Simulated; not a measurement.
# AcClO (P4/nmm): the host for defect calculations, part 2 of 3

Before any defect goes in: AcClO (P4/nmm) at rest, and how it screens a charge.

Plane-wave PAW DFT, PBEsol; relaxation of the host's cell and atoms; PAW set dft+soft_1 (the session's first sound run).

So far: Set-up; Host cell relaxation. The relaxed cell has a = 4.209, c = 7.038 Å (conventional setting).

### 3. Dielectric tensors of the host

The response to a uniform electric field gives the electronic dielectric tensor.

This step: plane-wave PAW DFPT, PBEsol; dielectric tensors, Born charges and zone-centre modes of the host; PAW set dft+soft_1.

eps/input.yaml

```yaml
crystal:
  lattice:
    - [4.2088985197, 0.0, 0.0]
    - [0.0, 4.2088985197, 0.0]
    - [0.0, 0.0, 7.0379542399]
  atoms:
    - { symbol: Ac, position: [0.0, 0.5, 0.8204341401] }
    - { symbol: Ac, position: [0.5, 0.0, 0.1795658599] }
    - { symbol: Cl, position: [0.5, 0.0, 0.6314620735] }
    - { symbol: Cl, position: [0.0, 0.5, 0.3685379265] }
    - { symbol: O, position: [0.0, 0.0, 0.0] }
    - { symbol: O, position: [0.5, 0.5, 0.0] }
basis:
  ecutwfc: 420
hamiltonian:
  xc: pbesol
  pseudopotentials:
    kind: paw
    paw: { Cl: "soft_1/Cl.paw", O: "soft_1/O.paw" }
    xc_functional: pbe
kpoints:
  mp_grid: { grid: [6, 6, 4] }
scf:
  occupations: { method: fixed }
  max_iter: 100
phonons:
  method: dfpt
  dielectric: true
  rigid_motions: translations
```

Command:

```
dft run input.yaml --threads 4 --pin off --max-ram 17899MiB --backend cpu --events-out ev --progress --plain --runs-dir out
```

Numbers of over 12 decimals in the logs are rounded to 6 here.

Log:

```text
[...]
Crystal: 6 atoms, lattice volume = 124.676 Å³
Basis set: ecut = 420 eV, 2427 PW (Γ), exchange–correlation on 64×64×108 points (8 copies of the dense FFT grid, shifted against one another)
Bands: 41, of which v1, the nominal top of the filled ones, is band 34 counted from 1 (33 counted from 0)
Symmetry: 16 space group operations
k-points: 56 of 144 (irreducible under 2 space group operations, time reversal used)
[...]
SCF iter   1: F=—  HF=-34979.263463 eV  |F-HF|=—  |Δ(HF+E_count)|=         —  Δρ=7.14e-2  dr2=1.63e1  ethr=3.10e-3  ⟨swp⟩=9.1  Hψ=9670  notcnv=0  defer=246
[...]
SCF iter  12: F=-34974.106846 eV  HF=-34974.106846 eV  |F-HF|=7.28e-12  |Δ(HF+E_count)|=  2.91e-11  Δρ=6.95e-8  dr2=6.24e-12  ethr=1.00e-12  ⟨swp⟩=20.9  Hψ=19419  notcnv=0
SCF 1 converged in 12 iterations: F = -34974.106846 eV  dr2 = 6.24e-12
[...]
DFPT response loops at Γ: preconditioner auto → Resta (q_TF=auto, 2.466 Å⁻¹)  ε∞=3.8 (no band partly filled); β = 1.00, the filter's whole step (`scf.mixing.beta` (0.50) is not read by the response loops at its default; [...]
── the response to a field inside a basis, on 6×6×4 k-points: an SCF that follows is theirs, and a resumed run solves both again ──
Bands: 35, of which v1, the nominal top of the filled ones, is band 34 counted from 1 (33 counted from 0)
k-points: 12 of 144
[...]
Eigensolver: Dense (12 Hₖ)
SCF iter   1: F=—  HF=-34974.015184 eV  |F-HF|=—  |Δ(HF+E_count)|=         —  Δρ=1.62e-3  dr2=6.26e-4  ethr=1.00e-1
[...]
SCF iter   5: F=-34974.014925 eV  HF=-34974.014925 eV  |F-HF|=2.05e-8  |Δ(HF+E_count)|=   2.07e-7  Δρ=5.13e-6  dr2=2.08e-8  ethr=1.46e-9
SCF 1 converged in 5 iterations: F = -34974.014925 eV  dr2 = 2.08e-8
[...]
SCF converged after 12 iterations
Free energy (F): -34974.106846 eV
[...]
Internal energy: -34974.106846 eV  (E = F + TS)
E sigma→0 (E₀):  -34974.106846 eV
Fermi energy:    9.380482 eV
[...]
--- Band table (eV; the first three rows and the last of 56) ---
[...]
[... further k-points left out ...]
--- Phonons (Γ-DFPT): 6 representative perturbations + reference, on 56 of 144 k-points (Σ response iterations 22) ---
  k mesh reduced under 2 symmetry operations, with k and −k counted as one. Each operation leaves every solved perturbation unchanged. A smaller set is not considered because the run solves the response to a homogeneous field
  ASR residual: 5.115e-5 → 0.000e0 eV/Å²; symmetrization residual: 4.451e-6 eV/Å²
  ASR residual per site (eV/Å²): 2.13e-5 2.13e-5 5.11e-5 5.11e-5 2.89e-5 2.89e-5
  Γ frequencies (cm⁻¹): 0.00 0.00 0.00 94.34 94.34 111.15 111.15 144.96 148.09 153.53 153.53 185.42 302.84 302.84 322.25 406.70 406.70 443.34
  ε∞ (high-frequency dielectric tensor):
        4.214960     0.000000     0.000000
        0.000000     4.214960     0.000000
        0.000000     0.000000     4.088785
  ε⁰ (static dielectric tensor: ions relaxed, cell fixed):
       15.218802    -0.000000    -0.000000
       -0.000000    15.218802    -0.000000
       -0.000000    -0.000000    10.579632
  ε⁰ − ε∞ (ionic part):
       11.003841    -0.000000    -0.000000
       -0.000000    11.003841    -0.000000
       -0.000000    -0.000000     6.490847
  softest optical mode at Γ: 94.34 cm⁻¹; the repairs (sum rule, projections) moved no ω² at Γ by more than (1.36 cm⁻¹)²
  Born effective charges Z* (e; rows j = field, columns β = displacement):
    site 0:
         4.24225    0.00000   -0.00000
         0.00000    4.24225    0.00000
         0.00000   -0.00000    3.69563
    site 1:
         4.24225    0.00000    0.00000
         0.00000    4.24225   -0.00000
         0.00000    0.00000    3.69563
    site 2:
        -1.37778    0.00000   -0.00000
        -0.00000   -1.37778    0.00000
        -0.00000    0.00000   -1.49240
    site 3:
        -1.37778    0.00000   -0.00000
        -0.00000   -1.37778   -0.00000
         0.00000   -0.00000   -1.49240
    site 4:
        -2.86447   -0.00000   -0.00000
        -0.00000   -2.86447    0.00000
         0.00000   -0.00000   -2.20322
    site 5:
        -2.86447   -0.00000   -0.00000
        -0.00000   -2.86447    0.00000
        -0.00000   -0.00000   -2.20322
  Z* charge neutrality: 7.325e-3 e pre-enforcement
  solved inside a basis spanned on kpoints, on 6×6×4 k-points, its susceptibility summed on 8×8×6: ε∞ is read to err by 1.3e-2, Z* by 2.5e-2 e (field_mesh: kpoints solves on kpoints); Z* is corrected for what the basis lacks
  optical modes at Γ without the LO–TO term, one row a degenerate level:
      ω (cm⁻¹)  modes    IR ((D/Å)²/amu)
         94.34      2             0.0000
        111.15      2             9.0917
        144.96      1             6.5725
        148.09      1             0.0000
        153.53      2             0.0000
        185.42      1             0.0000
        302.84      2            50.4931
        322.25      1             0.0000
        406.70      2             0.0000
        443.34      1            13.1020
  optical modes at Γ + LO–TO along q̂ = [1.0000, 0.0000, 0.0000]:
      ω (cm⁻¹)  modes    IR ((D/Å)²/amu)
         94.34      2             0.0000
        111.15      1             4.5459
        141.26      1             0.7260
[...]
optical modes at Γ + LO–TO along q̂ = [0.0000, 1.0000, 0.0000]:
      ω (cm⁻¹)  modes    IR ((D/Å)²/amu)
[...]
443.34      1            13.1020
        452.81      1            29.0664
  optical modes at Γ + LO–TO along q̂ = [0.0000, 0.0000, 1.0000]:
      ω (cm⁻¹)  modes    IR ((D/Å)²/amu)
         94.34      2             0.0000
        111.15      2             9.0917
        148.09      1             0.0000
        153.53      2             0.0000
        185.42      1             0.0000
        203.31      1             3.4708
        302.84      2            50.4931
        322.25      1             0.0000
        406.70      2             0.0000
        508.48      1            16.2036
```

Wall time 1.8 min (4 threads of Arm Neoverse V1, shared host); peak memory 1.6 GiB; 6.8 min of CPU time.

The column dr2 measures how far the density is from self-consistency, as an energy; F and HF (Harris–Foulkes) agree once it is small.

Electronic dielectric tensor:

```
4.21 0.00 0.00
0.00 4.21 0.00
0.00 0.00 4.09
```

Static dielectric tensor:

```
15.22  0.00  0.00
 0.00 15.22  0.00
 0.00  0.00 10.58
```

The principal values of the electronic dielectric tensor are 4.09, 4.21 and 4.21. The principal values of the static dielectric tensor are 10.58, 15.22 and 15.22.

### 4. Defect free supercell relaxed in its symmetry

This cell, the one that will hold the defects, is built from the relaxed host. Its coarser k-points can move the atoms a little, so it is relaxed from the symmetric sites, as the reference for the test of stability.

This step: plane-wave PAW DFT, PBEsol; relaxation of the defect-free supercell in its symmetry; PAW set dft+soft_1.

System of this step: AcClO (P4/nmm). The cell holds 48 atoms: 16 Ac, 16 Cl and 16 O. Its edges and angles: a = 8.418 Å, b = 8.418 Å, c = 14.076 Å, α = 90.0°, β = 90.0°, γ = 90.0°.

pristine.symmetric/input.yaml

```yaml
crystal:
  lattice:
    - [8.4177970394, 0.0, 0.0]
    - [0.0, 8.4177970394, 0.0]
    - [0.0, 0.0, 14.0759084798]
  atoms:
    - { symbol: Ac, position: [0.0, 0.25, 0.41021707] }
    - { symbol: Ac, position: [0.25, 0.0, 0.08978293] }
    - { symbol: Cl, position: [0.25, 0.0, 0.3157310368] }
    - { symbol: Cl, position: [0.0, 0.25, 0.1842689632] }
    - { symbol: O, position: [0.0, 0.0, 0.0] }
    - { symbol: O, position: [0.25, 0.25, 0.0] }
    - { symbol: Ac, position: [0.0, 0.25, 0.91021707] }
    - { symbol: Ac, position: [0.25, 0.0, 0.58978293] }
    - { symbol: Cl, position: [0.25, 0.0, 0.8157310368] }
    - { symbol: Cl, position: [0.0, 0.25, 0.6842689632] }
    - { symbol: O, position: [0.0, 0.0, 0.5] }
    - { symbol: O, position: [0.25, 0.25, 0.5] }
    - { symbol: Ac, position: [0.0, 0.75, 0.41021707] }
    - { symbol: Ac, position: [0.25, 0.5, 0.08978293] }
    - { symbol: Cl, position: [0.25, 0.5, 0.3157310368] }
    - { symbol: Cl, position: [0.0, 0.75, 0.1842689632] }
    - { symbol: O, position: [0.0, 0.5, 0.0] }
    - { symbol: O, position: [0.25, 0.75, 0.0] }
    - { symbol: Ac, position: [0.0, 0.75, 0.91021707] }
    - { symbol: Ac, position: [0.25, 0.5, 0.58978293] }
    - { symbol: Cl, position: [0.25, 0.5, 0.8157310368] }
    - { symbol: Cl, position: [0.0, 0.75, 0.6842689632] }
    - { symbol: O, position: [0.0, 0.5, 0.5] }
    - { symbol: O, position: [0.25, 0.75, 0.5] }
    - { symbol: Ac, position: [0.5, 0.25, 0.41021707] }
    - { symbol: Ac, position: [0.75, 0.0, 0.08978293] }
    - { symbol: Cl, position: [0.75, 0.0, 0.3157310368] }
    - { symbol: Cl, position: [0.5, 0.25, 0.1842689632] }
    - { symbol: O, position: [0.5, 0.0, 0.0] }
    - { symbol: O, position: [0.75, 0.25, 0.0] }
    - { symbol: Ac, position: [0.5, 0.25, 0.91021707] }
    - { symbol: Ac, position: [0.75, 0.0, 0.58978293] }
    - { symbol: Cl, position: [0.75, 0.0, 0.8157310368] }
    - { symbol: Cl, position: [0.5, 0.25, 0.6842689632] }
    - { symbol: O, position: [0.5, 0.0, 0.5] }
    - { symbol: O, position: [0.75, 0.25, 0.5] }
    - { symbol: Ac, position: [0.5, 0.75, 0.41021707] }
    - { symbol: Ac, position: [0.75, 0.5, 0.08978293] }
    - { symbol: Cl, position: [0.75, 0.5, 0.3157310368] }
    - { symbol: Cl, position: [0.5, 0.75, 0.1842689632] }
    - { symbol: O, position: [0.5, 0.5, 0.0] }
    - { symbol: O, position: [0.75, 0.75, 0.0] }
    - { symbol: Ac, position: [0.5, 0.75, 0.91021707] }
    - { symbol: Ac, position: [0.75, 0.5, 0.58978293] }
    - { symbol: Cl, position: [0.75, 0.5, 0.8157310368] }
    - { symbol: Cl, position: [0.5, 0.75, 0.6842689632] }
    - { symbol: O, position: [0.5, 0.5, 0.5] }
    - { symbol: O, position: [0.75, 0.75, 0.5] }
basis:
  ecutwfc: 420
  xc_grid: 2
hamiltonian:
  xc: pbesol
  pseudopotentials:
    kind: paw
    paw: { Cl: "soft_1/Cl.paw", O: "soft_1/O.paw" }
    xc_functional: pbe
kpoints:
  mp_grid: { grid: [1, 1, 1] }
scf:
  occupations: { method: fermi_dirac, width: 0.01 }
  max_iter: 100
  lower_state_search: "off"
output:
  forces: true
relax:
  f_tol: 0.015
  max_steps: 60
  escape_saddle: false
checkpoint:
  write: "../pristine.symmetric.run"
  compress: false
  write_wavefunctions: false
  write_every: 100000
```

Log:

```text
[...]
Crystal: 48 atoms, lattice volume = 997.409 Å³
Basis set: ecut = 420 eV, 19475 PW (Γ), exchange–correlation on 128×128×216 points (8 copies of the dense FFT grid, shifted against one another)
Bands: 327, of which v1, the nominal top of the filled ones, is band 272 counted from 1 (271 counted from 0)
Symmetry: 128 space group operations
[...]
k-points: 1
[...]
SCF iter   1: F=—  HF=-279833.001180 eV  |F-HF|=—  |Δ(HF+E_count)|=         —  Δρ=7.09e-2  dr2=1.30e2  ethr=3.10e-3  ⟨swp⟩=11.0  Hψ=1741  notcnv=0  defer=14
[...]
SCF iter   9: F=-279791.877580 eV  HF=-279791.877579 eV  |F-HF|=8.70e-8  |Δ(HF+E_count)|=   6.09e-6  Δρ=7.33e-6  dr2=5.58e-7  ethr=1.03e-9  ⟨swp⟩=4.0  Hψ=1066  notcnv=0
SCF 1 converged in 9 iterations: F = -279791.877580 eV  dr2 = 5.58e-7
[...]
relax step   1: F+E_penalty+E_count = -279791.87757951 eV  Δ(F+E_penalty+E_count) = +0.000e0 eV  max|allowed force component| = 1.843e-2 eV/Å  Δτ_max = 0.0000 Å  (9 SCF iters, dr2 threshold 5.63e-6 eV, accepted)
[...]
relax step   2: F+E_penalty+E_count = -279791.87807875 eV  Δ(F+E_penalty+E_count) = -4.992e-4 eV  max|allowed force component| = 2.664e-2 eV/Å  Δτ_max = 0.0053 Å  (6 SCF iters, accepted)
SCF iter   1: F=—  HF=-279791.878078 eV  |F-HF|=—  |Δ(HF+E_count)|=         —  Δρ=2.39e-4  dr2=7.76e-4  ethr=2.05e-7  ⟨swp⟩=6.0  Hψ=905  notcnv=0  defer=51
[...]
SCF iter   5: F=-279791.878374 eV  HF=-279791.878374 eV  |F-HF|=2.28e-8  |Δ(HF+E_count)|=   1.08e-7  Δρ=2.06e-6  dr2=4.50e-8  ethr=1.84e-11  ⟨swp⟩=5.0  Hψ=1111  notcnv=0
SCF 3 converged in 5 iterations: F = -279791.878374 eV  dr2 = 4.50e-8
relax step   3: F+E_penalty+E_count = -279791.87837379 eV  Δ(F+E_penalty+E_count) = -2.950e-4 eV  max|allowed force component| = 6.681e-3 eV/Å  Δτ_max = 0.0018 Å  (5 SCF iters, accepted)
SCF converged after 5 iterations
Free energy (F): -279791.878374 eV
[...]
Internal energy: -279791.878374 eV  (E = F + TS)
E sigma→0 (E₀):  -279791.878374 eV
Fermi energy:    11.482960 eV
[...]
--- Forces (eV/Å), atoms counted from 1 ---
  atom   1  Ac    -0.00000000    -0.00000000     0.00668088
  atom   2  Ac    -0.00000000     0.00000000    -0.00668088
  atom   3  Cl    -0.00000000     0.00000000    -0.00335155
  atom   4  Cl    -0.00000000     0.00000000     0.00335155
  atom   5  O     -0.00000000     0.00000000    -0.00000000
  atom   6  O      0.00000000     0.00000000    -0.00000000
  atom   7  Ac    -0.00000000    -0.00000000     0.00668088
  atom   8  Ac    -0.00000000     0.00000000    -0.00668088
  atom   9  Cl    -0.00000000    -0.00000000    -0.00335155
  atom  10  Cl    -0.00000000     0.00000000     0.00335155
  atom  11  O     -0.00000000     0.00000000    -0.00000000
  atom  12  O      0.00000000     0.00000000     0.00000000
  atom  13  Ac    -0.00000000    -0.00000000     0.00668088
  atom  14  Ac    -0.00000000     0.00000000    -0.00668088
  atom  15  Cl    -0.00000000    -0.00000000    -0.00335155
  atom  16  Cl    -0.00000000    -0.00000000     0.00335155
  atom  17  O     -0.00000000    -0.00000000     0.00000000
  atom  18  O      0.00000000     0.00000000     0.00000000
  atom  19  Ac    -0.00000000    -0.00000000     0.00668088
  atom  20  Ac    -0.00000000     0.00000000    -0.00668088
  atom  21  Cl    -0.00000000     0.00000000    -0.00335155
  atom  22  Cl    -0.00000000     0.00000000     0.00335155
  atom  23  O     -0.00000000    -0.00000000     0.00000000
  atom  24  O      0.00000000     0.00000000    -0.00000000
  atom  25  Ac    -0.00000000     0.00000000     0.00668088
  atom  26  Ac    -0.00000000    -0.00000000    -0.00668088
  atom  27  Cl    -0.00000000     0.00000000    -0.00335155
  atom  28  Cl     0.00000000     0.00000000     0.00335155
  atom  29  O     -0.00000000    -0.00000000    -0.00000000
  atom  30  O      0.00000000    -0.00000000    -0.00000000
  atom  31  Ac    -0.00000000    -0.00000000     0.00668088
  atom  32  Ac    -0.00000000    -0.00000000    -0.00668088
  atom  33  Cl    -0.00000000    -0.00000000    -0.00335155
  atom  34  Cl    -0.00000000    -0.00000000     0.00335155
  atom  35  O     -0.00000000    -0.00000000     0.00000000
  atom  36  O      0.00000000     0.00000000    -0.00000000
  atom  37  Ac    -0.00000000    -0.00000000     0.00668088
  atom  38  Ac     0.00000000     0.00000000    -0.00668088
  atom  39  Cl    -0.00000000    -0.00000000    -0.00335155
  atom  40  Cl    -0.00000000    -0.00000000     0.00335155
  atom  41  O     -0.00000000    -0.00000000    -0.00000000
  atom  42  O      0.00000000     0.00000000    -0.00000000
  atom  43  Ac    -0.00000000    -0.00000000     0.00668088
  atom  44  Ac    -0.00000000    -0.00000000    -0.00668088
  atom  45  Cl    -0.00000000    -0.00000000    -0.00335155
  atom  46  Cl    -0.00000000    -0.00000000     0.00335155
  atom  47  O     -0.00000000     0.00000000    -0.00000000
  atom  48  O      0.00000000    -0.00000000     0.00000000
  max |Σ_I F_I| component: 4.34e-19 eV/Å
--- Relaxed structure (3 steps of the walk, 3 accepted, 0 SCFs on fresh bases) ---
  F+E_penalty+E_count = -279791.87837379 eV   max|allowed force component| = 6.681e-3 eV/Å
  atoms:
    - { symbol: Ac, position: [0, 0.25, 0.410279] }
    - { symbol: Ac, position: [0.25, 0, 0.089721] }
    - { symbol: Cl, position: [0.25, 0, 0.316105] }
    - { symbol: Cl, position: [0, 0.25, 0.183895] }
    - { symbol: O, position: [0, 0, 0] }
    - { symbol: O, position: [0.25, 0.25, 0] }
    - { symbol: Ac, position: [0, 0.25, 0.910279] }
    - { symbol: Ac, position: [0.25, 0, 0.589721] }
    - { symbol: Cl, position: [0.25, 0, 0.816105] }
    - { symbol: Cl, position: [0, 0.25, 0.683895] }
    - { symbol: O, position: [0, 0, 0.5] }
    - { symbol: O, position: [0.25, 0.25, 0.5] }
    - { symbol: Ac, position: [0, 0.75, 0.410279] }
    - { symbol: Ac, position: [0.25, 0.5, 0.089721] }
    - { symbol: Cl, position: [0.25, 0.5, 0.316105] }
    - { symbol: Cl, position: [0, 0.75, 0.183895] }
    - { symbol: O, position: [0, 0.5, 0] }
    - { symbol: O, position: [0.25, 0.75, 0] }
    - { symbol: Ac, position: [0, 0.75, 0.910279] }
    - { symbol: Ac, position: [0.25, 0.5, 0.589721] }
    - { symbol: Cl, position: [0.25, 0.5, 0.816105] }
    - { symbol: Cl, position: [0, 0.75, 0.683895] }
    - { symbol: O, position: [0, 0.5, 0.5] }
    - { symbol: O, position: [0.25, 0.75, 0.5] }
    - { symbol: Ac, position: [0.5, 0.25, 0.410279] }
    - { symbol: Ac, position: [0.75, 0, 0.089721] }
    - { symbol: Cl, position: [0.75, 0, 0.316105] }
    - { symbol: Cl, position: [0.5, 0.25, 0.183895] }
    - { symbol: O, position: [0.5, 0, 0] }
    - { symbol: O, position: [0.75, 0.25, 0] }
    - { symbol: Ac, position: [0.5, 0.25, 0.910279] }
    - { symbol: Ac, position: [0.75, 0, 0.589721] }
    - { symbol: Cl, position: [0.75, 0, 0.816105] }
    - { symbol: Cl, position: [0.5, 0.25, 0.683895] }
    - { symbol: O, position: [0.5, 0, 0.5] }
    - { symbol: O, position: [0.75, 0.25, 0.5] }
    - { symbol: Ac, position: [0.5, 0.75, 0.410279] }
    - { symbol: Ac, position: [0.75, 0.5, 0.089721] }
    - { symbol: Cl, position: [0.75, 0.5, 0.316105] }
    - { symbol: Cl, position: [0.5, 0.75, 0.183895] }
    - { symbol: O, position: [0.5, 0.5, 0] }
    - { symbol: O, position: [0.75, 0.75, 0] }
    - { symbol: Ac, position: [0.5, 0.75, 0.910279] }
    - { symbol: Ac, position: [0.75, 0.5, 0.589721] }
    - { symbol: Cl, position: [0.75, 0.5, 0.816105] }
    - { symbol: Cl, position: [0.5, 0.75, 0.683895] }
    - { symbol: O, position: [0.5, 0.5, 0.5] }
    - { symbol: O, position: [0.75, 0.75, 0.5] }
```

Wall time 24 s (4 threads); peak memory 2 GiB.

Step by step:

| step | energy less that of the first step (eV) | largest force component (eV/Å) |
| --- | --- | --- |
| 1 | 0.0000 | 0.0184 |
| 2 | -0.0005 | 0.0266 |
| 3 | -0.0008 | 0.0067 |

Forces are held to the 128 operations that the run works with; a distortion that breaks them can't arise in this run.

(Part 2 of 3 ends here.)

[Logs are printed without paths, hosts, clocks, repeated set-up lines and the standing remarks that a program may print on its own settings, such as how far it seeks lower states.]

[Hosts, paths, dates, database ids (printed as entryN), source tags and the programs' standing remarks are cut or masked in the printed files.]

[Runs of the host that timed out are not shown.]

[For some hosts the program warned that the k-mesh of the response run may be too coarse for force constants and the static dielectric constant; such warnings are not always shown.]
